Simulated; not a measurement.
Consider RbCo2Se2, space group I4/mmm.

```
Rb Co Se
1.0
    -1.95871    1.95871    6.97611
     3.91743   -3.91743   13.95222
     1.95871    1.95871   -6.97611
Rb Co Se
2 4 4
Direct
  0.00000 0.00000 0.00000
  0.00000 0.50000 0.00000
  0.75000 0.12500 0.50000
  0.75000 0.62500 0.50000
  0.25000 0.37500 0.50000
  0.25000 0.87500 0.50000
  0.34408 0.17204 0.00000
  0.34408 0.67204 0.00000
  0.65592 0.32796 0.00000
  0.65592 0.82796 0.00000
```

Level of theory: PBE with U = 3.5 eV on Co d; plane-wave spin-polarised DFT, collinear, PAW, self-consistent single point; PAW set soft_1. Run with cutoff 420 eV, 8×4×8 k-mesh, Fermi-Dirac occupations, smearing width 0.05 eV, search for lower states off, initial order antiferro q=(0,1/2,0) +-+-, supercell matrix ([1, 0, 0], [0, 2, 0], [0, 0, 1]), start orbitals matrices of the lowest run, PAW set soft 1, starting moments 0 0 3 -3 3 -3 0 0 0 0 μB. Functional: PBE with U = 3.5 eV on Co d. The cell is a computed entry of a database, at its computed volume; whether it is the phase that this substance takes at low temperature was not checked, so the results belong to this structure alone. The program's own search for lower states was off in the run that this rests on. This state has no gap, for one spin at least.

Predict the site moment.

Opposed moments of equal size cancel, so the cell has no net moment. Symmetry leaves 3 kinds of site among the 10 atoms, and equivalent atoms carry values of equal size. Of the site moment by atom, the largest in size is 1.88 μB, on Co3.

Site moment by atom:

```csv
atom,site moment (μB)
Rb1,0.00
Rb2,0.00
Co3,1.88
Co4,-1.88
Co5,1.88
Co6,-1.88
Se7,0.06
Se8,-0.06
Se9,0.06
Se10,-0.06
```

Run time: 2.7 min on 4 threads of Arm Neoverse V1, shared host (SCF, PBE+U, spin-polarised, RbCo2Se2, 10 atoms, k-mesh 8×4×8, cutoff 420 eV).

[Logs and program files are shortened in this print: banners, set-up blocks, solver, clock and traceback lines can be left out without a mark of their own.]

[Logs are printed without paths, hosts, clocks, repeated set-up lines and the standing remarks that a program may print on its own settings, such as how far it seeks lower states.]

[Hosts, paths, dates, database ids (printed as entryN), source tags and the programs' standing remarks are cut or masked in the printed files.]

[Where a cell is said to come from a database of computed structures, the database is the Materials Project.]
